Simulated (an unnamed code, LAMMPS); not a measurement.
# Liquid (Li,Cs)F at 1200 K (134 atoms): cheaper and dearer calculations compared

One fixed geometry of liquid (Li,Cs)F at 1200 K (134 atoms) is solved on a ladder of settings. A setting counts as converged where the r.m.s. difference of forces stays under 1 % of the r.m.s. force.

Program: the unnamed code. Level of theory: Kohn-Sham DFT, PBE, PAW (set soft_2), plane waves. Results are calculated unless marked as measured.

## (1) The structure

The cell holds 134 atoms: 24 Li, 43 Cs and 67 F. Its edges and angles: a = 15.668 Å, b = 15.668 Å, c = 15.668 Å, α = 90.0°, β = 90.0°, γ = 90.0°. 134 atoms (24 Li, 43 Cs, 67 F) placed at random at 3.09 g/cm³, melted at 1800 K for 10 ps at fixed volume with the Lennard-Jones and Coulomb ion parameters for SPC/E (Joung and Cheatham, J. Phys. Chem. B 112, 9020 (2008)), full charges. Snapshot at the end of a hold of 20 ps at 1200 K and fixed volume.

What the set-up can't give: The network of bonds at the start is that of the classical potential that made the cell, and needn't be the one that DFT or experiment would give. The ion parameters were fitted for water, not for melts, so the starting structure of this cell may lie well off the real melt's. Sampling is at Γ alone, for a cell whose shortest periodic width is 16 Å. The levels lack spin–orbit coupling, which is large for the heavy elements here.

## (2) The classical run that made the cell

A classical potential makes the cell.

This step: classical MD, Lennard-Jones and Coulomb ion parameters for SPC/E (Joung and Cheatham, J. Phys. Chem. B 112, 9020 (2008)), full charges (LAMMPS 22 Jul 2025 - Update 4).

File in.lmp:

```
# melt-quench of Li24Cs43F67
units metal
atom_style charge
boundary p p p
region box block 0 15.6676 0 15.6676 0 15.6676
create_box 3 box
mass 1 6.9400   # Li
mass 2 132.9055   # Cs
mass 3 18.9984   # F
create_atoms 1 random 24 712199 NULL overlap 2.2 maxtry 2000
create_atoms 2 random 43 712206 NULL overlap 2.2 maxtry 2000
create_atoms 3 random 67 712213 NULL overlap 2.2 maxtry 2000
pair_style lj/cut/coul/long 9.0
pair_modify mix arithmetic tail yes
pair_coeff 1 1 0.014602 1.4094   # Li
pair_coeff 2 2 0.003897 3.6010   # Cs
pair_coeff 3 3 0.000321 4.0215   # F
set type 1 charge 1
set type 2 charge 1
set type 3 charge -1
kspace_style pppm 1.0e-4
neigh_modify delay 0 every 1 check yes
thermo_style custom step time temp pe press density
thermo_modify norm yes
timestep 0.002
thermo 100
min_style cg
minimize 1e-4 1e-4 200 2000
reset_timestep 0
velocity all create 1800 712200 mom yes dist gaussian
fix lim all nve/limit 0.05
fix lan all langevin 1800 1800 0.2 712201 zero yes
thermo 500
run 1000 post no
# [... 10 lines left out ...]
compute msd all msd com yes
thermo 2500
fix md all nvt temp 1200 1200 0.2
run 10000 post no
print "== T1200: mean square displacement over the hold $(c_msd[4]:%.2f) A^2"
unfix md
uncompute msd
write_dump all custom T1200.dump id type xs ys zs modify sort id
```

On the command line:

```bash
lmp -in in.lmp -log none -nocite
```

Numbers of over 12 decimals in the logs are rounded to 6 here.

What it wrote:

```text
LAMMPS (22 Jul 2025 - Update 4)
Created orthogonal box = (0 0 0) to (15.6676 15.6676 15.6676)
Created 24 atoms
Created 43 atoms
Created 67 atoms
PPPM initialization ...
  G vector (1/distance) = 0.31925987
  grid = 12 12 12
  estimated relative force accuracy = 4.5683485e-05
   Step          Time           Temp          PotEng         Press         Density
         0   0              0             -1.6725223      102270.74      3.0889736
       100   0.2            0             -4.3321182     -7426.0312      3.0889736
Minimization stats:
  Stopping criterion = energy tolerance
  Energy initial, next-to-last, final =
     -1.67252225253606  -4.33180032445273  -4.33211821280223
  Force two-norm initial, final = 98.648406 0.81876329
  Iterations, force evaluations = 100 126
   Step          Time           Temp          PotEng         Press         Density
         0   0              1800          -4.3321182      1168.0698      3.0889736
       500   1              1257.483      -4.1473889      6024.9698      3.0889736
      1000   2              1399.5628     -4.1650884      2065.3286      3.0889736
   Step          Time           Temp          PotEng         Press         Density
      1000   2              1399.5628     -4.1650884      2065.3286      3.0889736
      1666   3.332          1709.2678     -4.0741701     -690.01141      3.0889736
      2499   4.998          1745.9891     -4.0970024      11793.369      3.0889736
      3332   6.664          1706.0778     -4.1003034      8044.0595      3.0889736
      4165   8.33           1890.5825     -4.0788497      11805.261      3.0889736
      4998   9.996          1621.0514     -4.0837646      4245.8804      3.0889736
      5831   11.662         2048.5354     -4.1066424      5232.7999      3.0889736
[... 1 line left out ...]
   Step          Time           Temp          PotEng         Press         Density
[... 5 lines left out ...]
   Step          Time           Temp          PotEng         Press         Density
[... 2 lines left out ...]
     12500   25             1242.2308     -4.1919821     -593.77465      3.0889736
     15000   30             1218.0391     -4.174494      -2951.5313      3.0889736
     17500   35             1240.5225     -4.1982133      2994.9422      3.0889736
     18500   37             1216.9125     -4.1979205     -5186.614       3.0889736
== T1200: mean square displacement over the hold 44.62 A^2
```

## (3) Plane-wave single point

The first run fixes the reference, at a cutoff of 420 eV.

File input.yaml:

```yaml
crystal:
  lattice:
    - [15.6676, 0.0, 0.0]
    - [0.0, 15.6676, 0.0]
    - [0.0, 0.0, 15.6676]
  atoms:
    - { symbol: Li, position: [0.01863, 0.90063, 0.59174] }
    - { symbol: Li, position: [0.53515, 0.75943, 0.45224] }
    - { symbol: Li, position: [0.44049, 0.35253, 0.10098] }
    - { symbol: Li, position: [0.29027, 0.19092, 0.38257] }
    - { symbol: Li, position: [0.06055, 0.4514, 0.16757] }
    - { symbol: Li, position: [0.00911, 0.08815, 0.96814] }
    - { symbol: Li, position: [0.66172, 0.87066, 0.52578] }
    - { symbol: Li, position: [0.34177, 0.97437, 0.01196] }
    - { symbol: Li, position: [0.20927, 0.92786, 0.93044] }
    - { symbol: Li, position: [0.65942, 0.28245, 0.045] }
    - { symbol: Li, position: [0.80501, 0.54597, 0.40934] }
    - { symbol: Li, position: [0.18406, 0.56649, 0.81725] }
    - { symbol: Li, position: [0.10408, 0.81545, 0.4142] }
    - { symbol: Li, position: [0.20549, 0.79519, 0.26221] }
    - { symbol: Li, position: [0.53006, 0.74533, 0.66335] }
    - { symbol: Li, position: [0.86504, 0.81666, 0.49019] }
    - { symbol: Li, position: [0.05753, 0.90864, 0.88649] }
    - { symbol: Li, position: [0.37269, 0.64484, 0.33837] }
    - { symbol: Li, position: [0.26638, 0.60502, 0.21742] }
    - { symbol: Li, position: [0.45678, 0.48604, 0.20345] }
    - { symbol: Li, position: [0.15141, 0.30035, 0.57399] }
    - { symbol: Li, position: [0.62569, 0.54118, 0.34937] }
    - { symbol: Li, position: [0.35693, 0.31453, 0.73901] }
    - { symbol: Li, position: [0.4759, 0.13861, 0.41767] }
    - { symbol: Cs, position: [0.11109, 0.66803, 0.02819] }
    - { symbol: Cs, position: [0.61874, 0.94145, 0.09339] }
    - { symbol: Cs, position: [0.27812, 0.66444, 0.50733] }
    - { symbol: Cs, position: [0.23033, 0.18252, 0.84955] }
    - { symbol: Cs, position: [0.0584, 0.5994, 0.27575] }
    - { symbol: Cs, position: [0.35546, 0.73813, 0.8049] }
    - { symbol: Cs, position: [0.83146, 0.04574, 0.0111] }
    - { symbol: Cs, position: [0.45783, 0.16767, 0.95049] }
    [... 96 atom lines left out ...]
    - { symbol: F, position: [0.78049, 0.17168, 0.65347] }
    - { symbol: F, position: [0.80819, 0.66411, 0.37892] }
    - { symbol: F, position: [0.0654, 0.79061, 0.29129] }
    - { symbol: F, position: [0.73035, 0.32181, 0.20361] }
    - { symbol: F, position: [0.52478, 0.09456, 0.28951] }
    - { symbol: F, position: [0.81038, 0.16044, 0.39783] }
kpoints:
  mp_grid: { grid: [1, 1, 1] }
hamiltonian:
  xc: pbe
scf:
  occupations: { method: fixed }
output:
  forces: true
  stress: true
  populations: intrinsic
  dos:
    method: { smearing: { sigma: 0.1 } }
    de: 0.1
    projected: { site_lists: { Cs: [Cs], F: [F], Li: [Li] } }
  eigenvalues: true
  write_density: true
  write_potential: true
  volumetric_format: npy
```

On the command line:

```bash
dft run input.yaml --threads 8 --pin off --max-ram 15872MiB --backend cpu --events-out ev --progress --plain --runs-dir out
```

What it wrote:

```text
Engine: dft, aarch64-unknown-linux-gnu
Pseudopotentials: kind: paw
Pseudopotential: Li, paw, valence charge 3, recommended cutoff 420 eV (normal), Li.paw
Pseudopotential: Cs, paw, valence charge 9, recommended cutoff 420 eV (normal), Cs.paw
Pseudopotential: F, paw, valence charge 7, recommended cutoff 420 eV (normal), F.paw
[... 5 lines on functional and potentials left out ...]
Crystal: 134 atoms, lattice volume = 3845.984 Å³
Basis set: ecut = 420 eV, 75037 PW (Γ), exchange–correlation on 216×216×216 points (8 copies of the dense FFT grid, shifted against one another)
Bands: 598, of which v1, the nominal top of the filled ones, is band 464 counted from 1 (463 counted from 0)
Symmetry: 1 space group operations
Space group: P1 (ITA 1), of the structure as read, at distance tolerance 1.6e-4 Å
k-points: 1
[... 7 lines on functional and potentials left out ...]
Initial density: superposition of atomic densities (neutral atoms: chi_scale 0, normalization atom), corrected by the library's trained network
Initial wavefunctions: pseudopotential atomic-orbital guess
Functional: x = pbe(κ = 0.804, μ = 0.219515), c = pbe(β = 0.066725)
SCF iter   1: F=—  HF=-303066.831433 eV  |F-HF|=—  |Δ(HF+E_count)|=         —  Δρ=1.53e-3  dr2=1.94e-1  ethr=1.77e-3  ⟨swp⟩=6.0  Hψ=2154  notcnv=0  defer=131
preconditioner: auto → Resta (q_TF=auto, 2.153 Å⁻¹)  ε∞=3.4  [insulator: Δε(μ)=3.582 eV  Ē_g=9.893 eV  n_scr=618 (ndim 8)  ℏωp=15.4 eV  f_vac=0.256  ε∞_Penn≈3.4]
SCF iter   2: F=—  HF=-303066.808602 eV  |F-HF|=—  |Δ(HF+E_count)|=   2.28e-2  Δρ=8.72e-4  dr2=6.25e-2  ethr=2.09e-5  ⟨swp⟩=2.0  Hψ=1058  notcnv=0  defer=132
SCF iter   3: F=—  HF=-303066.798992 eV  |F-HF|=—  |Δ(HF+E_count)|=   9.61e-3  Δρ=6.23e-4  dr2=2.51e-2  ethr=6.74e-6  ⟨swp⟩=3.0  Hψ=904  notcnv=0  defer=132
SCF iter   4: F=—  HF=-303066.792243 eV  |F-HF|=—  |Δ(HF+E_count)|=   6.75e-3  Δρ=1.67e-4  dr2=2.48e-3  ethr=2.70e-6  ⟨swp⟩=3.0  Hψ=859  notcnv=0  defer=132
SCF iter   5: F=—  HF=-303066.791704 eV  |F-HF|=—  |Δ(HF+E_count)|=   5.39e-4  Δρ=1.22e-4  dr2=4.67e-4  ethr=2.67e-7  ⟨swp⟩=2.0  Hψ=853  notcnv=0  defer=132
SCF iter   6: F=—  HF=-303066.791626 eV  |F-HF|=—  |Δ(HF+E_count)|=   7.73e-5  Δρ=5.95e-5  dr2=1.09e-4  ethr=5.04e-8  ⟨swp⟩=2.0  Hψ=911  notcnv=0  defer=132
SCF iter   7: F=—  HF=-303066.791599 eV  |F-HF|=—  |Δ(HF+E_count)|=   2.72e-5  Δρ=1.09e-5  dr2=8.95e-6  ethr=1.18e-8  ⟨swp⟩=2.0  Hψ=901  notcnv=0  defer=129
SCF iter   8: F=—  HF=-303066.795312 eV  |F-HF|=—  |Δ(HF+E_count)|=   3.71e-3  Δρ=1.11e-5  dr2=3.46e-6  ethr=9.64e-10  ⟨swp⟩=2.0  Hψ=1062  notcnv=0  defer=128
SCF iter   9: F=—  HF=-303066.795311 eV  |F-HF|=—  |Δ(HF+E_count)|=   5.75e-7  Δρ=2.78e-6  dr2=3.03e-7  ethr=3.73e-10  ⟨swp⟩=2.0  Hψ=910  notcnv=0  defer=128
SCF iter  10: F=-303066.795311 eV  HF=-303066.795311 eV  |F-HF|=1.99e-8  |Δ(HF+E_count)|=   8.82e-8  Δρ=1.03e-6  dr2=4.16e-8  ethr=1.08e-11  ⟨swp⟩=24.0  Hψ=5621  notcnv=0
SCF 1 converged in 10 iterations: F = -303066.795311 eV  dr2 = 4.16e-8
  greatest PAW one-centre occupation: 1.000 electrons in one spin orbital (limit 2), on the Li atom at site 10 (counted from 0), in its partial waves of l = 0
WARN: The input density's exchange-correlation potential varies sharply where the density is thin. Do not read a vacuum level from v_tot or v_xc, or from such a field of the output density. On a cell that repeats whose density bears no net charge and no dipole along the vacuum's axis use v_es (v_loc + v_h of the components); [...]
SCF converged after 10 iterations
Free energy (F): -303066.795311 eV
Harris-Foulkes:  -303066.795311 eV  (|F-HF|=1.99e-8)
Internal energy: -303066.795311 eV  (E = F + TS)
E sigma→0 (E₀):  -303066.795311 eV
Fermi energy:    0.999715 eV
--- Per-component energies (eV) ---
  E_band       = -7698.575792
  E_kinetic    = 20507.360206
  E_local      = -77389.257822  (includes V_loc(G=0)·N_el)
  E_nonlocal   = 5405.752795
  E_hartree    = 31043.286561
  E_xc         = -13173.445844
  E_vxc        = -12713.713179  (∫ρ·V_xc dr)
  E_paw        = -231786.032543  (= ΣΔE_a)
  E_vpaw       = -5595.447015  (= ΣTr[D̂ρ^β])
  E_aug_tail   = 0.137952  (compensation charges beyond the density's cutoff)
  E_ewald      = -37674.596616
  E_smearing   = -0.000000  (= −TS)
  E_closure    = -0.000000  (closes the sum)
  Σ components = -303066.795311   (vs F -303066.795311, Δ=0.00e0)
--- Forces (eV/Å), atoms counted from 1 ---
  atom   1  Li    -1.34211243    -0.49835667    -0.65470793
  atom   2  Li     0.24300158    -0.14900988    -0.25470524
  atom   3  Li    -0.31748330     0.61936237    -0.24645966
  atom   4  Li    -0.49062376     0.44061816     0.67988604
  atom   5  Li     0.12210404    -0.40242094    -0.49294562
  atom   6  Li     1.25134103    -0.05143613    -0.94146884
  atom   7  Li    -0.49033690     0.53018306    -0.27559765
  atom   8  Li     0.04538144     0.19300598     0.25867308
  atom   9  Li     0.83629396     0.81756191    -0.61135129
  atom  10  Li     0.35447983     0.48625901     0.15010010
  atom  11  Li     0.52810527     0.53697909     0.48793350
  atom  12  Li     0.03056672    -0.25803696    -0.15397593
  atom  13  Li    -0.24631890     0.75931757    -0.18920716
  atom  14  Li    -0.88429808    -0.46747722     0.27449172
[...]
atom 133  F     -0.37826078     0.03293202     0.29338598
  atom 134  F      0.20414891     0.26108627    -0.07033044
  max |Σ_I F_I| component: 4.68e-5 eV/Å
--- Stress (GPa, compression-positive) ---
       -0.839951      -0.133200       0.087487
       -0.133200      -0.507183       0.167422
        0.087488       0.167423      -0.642252
  P = ⅓ Tr σ = -0.6631 GPa (-6.631 kbar)
--- Band table (eV) ---
  k-point 0: bands = ["-43.8384", "-43.5060", "-43.3843", "-43.1838", [... 582 levels ...], "8.6323", "8.6534", "8.6727", "8.6943", "8.7031", "8.7196", "8.7452", "8.7748", "8.7808", "8.7973", "8.8163", "8.8383"]
--- intrinsic populations: 134 sites ---
  site symbol       q [e]
     0     Li      2.2504
     1     Li      2.2276
     2     Li      2.2279
[...]
133      F      7.8883
  spilling = -0.000000 (of n_electrons = 928.000000)
```

The job ended after 55 s (8 threads of Arm Neoverse V2, shared host; peak memory 5.6 GiB).

The program notes that the exchange-correlation potential is rough where the density is thin.

The run gave:

| Quantity | Value |
| --- | --- |
| free energy | -303066.7953 eV |
| free energy per atom | -2261.6925 eV/atom |
| SCF cycles | 10 |
| pressure | -0.6631 GPa |
| r.m.s. force component | 0.4971 eV/Å |
| longest force | 2.07 eV/Å |
| Fermi energy | 0.9997 eV |
| gap (highest filled to lowest empty level) | 3.674 eV |

The r.m.s. force component of 0.50 eV/Å and the pressure of -0.66 GPa set the scale for the differences below.

## (4) Cutoff 600 eV

The basis is enlarged, to see how much basis error the reference still holds. It goes from 420 to 600 eV.

input.yaml, the sections that differ from step 3:

```yaml
output:
  forces: true
  stress: true
  populations: true
  dos:
    method: { smearing: { sigma: 0.15 } }
    de: 0.1
    projected: { site_lists: { Cs: [Cs], F: [F], Li: [Li] } }
  eigenvalues: true
basis:
  ecutwfc: "600 eV"
# crystal, kpoints, hamiltonian, scf: as in step 3
```

What it wrote:

```text
[...]
Crystal: 134 atoms, lattice volume = 3845.984 Å³
Basis set: ecut = 600 eV, 128395 PW (Γ), exchange–correlation on 256×256×256 points (8 copies of the dense FFT grid, shifted against one another)
Bands: 598, of which v1, the nominal top of the filled ones, is band 464 counted from 1 (463 counted from 0)
Symmetry: 1 space group operations
[...]
k-points: 1
[...]
SCF iter   1: F=—  HF=-303067.213190 eV  |F-HF|=—  |Δ(HF+E_count)|=         —  Δρ=1.57e-3  dr2=1.94e-1  ethr=1.77e-3  ⟨swp⟩=5.0  Hψ=2154  notcnv=0  defer=131
[...]
SCF iter   9: F=—  HF=-303067.163334 eV  |F-HF|=—  |Δ(HF+E_count)|=   6.61e-7  Δρ=2.54e-6  dr2=2.89e-7  ethr=3.50e-10  ⟨swp⟩=2.0  Hψ=911  notcnv=0  defer=132
SCF iter  10: F=-303067.163334 eV  HF=-303067.163334 eV  |F-HF|=9.08e-9  |Δ(HF+E_count)|=   2.31e-8  Δρ=7.57e-7  dr2=3.29e-8  ethr=1.08e-11  ⟨swp⟩=18.0  Hψ=4456  notcnv=0
SCF 1 converged in 10 iterations: F = -303067.163334 eV  dr2 = 3.29e-8
[...]
SCF converged after 10 iterations
Free energy (F): -303067.163334 eV
[...]
Internal energy: -303067.163334 eV  (E = F + TS)
E sigma→0 (E₀):  -303067.163334 eV
Fermi energy:    1.000046 eV
[...]
Σ components = -303067.163334   (vs F -303067.163334, Δ=0.00e0)
--- Forces (eV/Å), atoms counted from 1 ---
  atom   1  Li    -1.34221790    -0.49840436    -0.65481670
  atom   2  Li     0.24295980    -0.14907532    -0.25476704
  atom   3  Li    -0.31754285     0.61967696    -0.24631650
  atom   4  Li    -0.49065670     0.44065161     0.68012017
[...]
atom 134  F      0.20446287     0.26111324    -0.07045453
  max |Σ_I F_I| component: 4.77e-5 eV/Å
--- Stress (GPa, compression-positive) ---
       -0.837512      -0.133219       0.087467
       -0.133219      -0.505106       0.167256
        0.087467       0.167257      -0.640196
  P = ⅓ Tr σ = -0.6609 GPa (-6.609 kbar)
--- Band table (eV) ---
[...]
--- Löwdin populations: 134 sites ---
  site symbol       q [e]
     0     Li      2.2489
     1     Li      2.2264
     2     Li      2.2257
[...]
133      F      7.7884
  spilling = 0.007045 (of n_electrons = 928.000000)
```

Run time: 85 s. Hardware: 8 threads; peak memory 9 GiB; 11 min of CPU time.

Forces differ from the reference by 0.23 meV/Å r.m.s., 0.047 % of their size, well within a tolerance of 1 %; the energy by -2.7 meV/atom. It took 85 s and 10 cycles; the reference's time can't be set against it, since the two runs asked for unlike analyses.

(Continued in part 2 of 3.)

[Logs are printed without paths, hosts, clocks, repeated set-up lines and the standing remarks that a program may print on its own settings, such as how far it seeks lower states.]

[Hosts, paths, dates, database ids (printed as entryN), source tags and the programs' standing remarks are cut or masked in the printed files.]
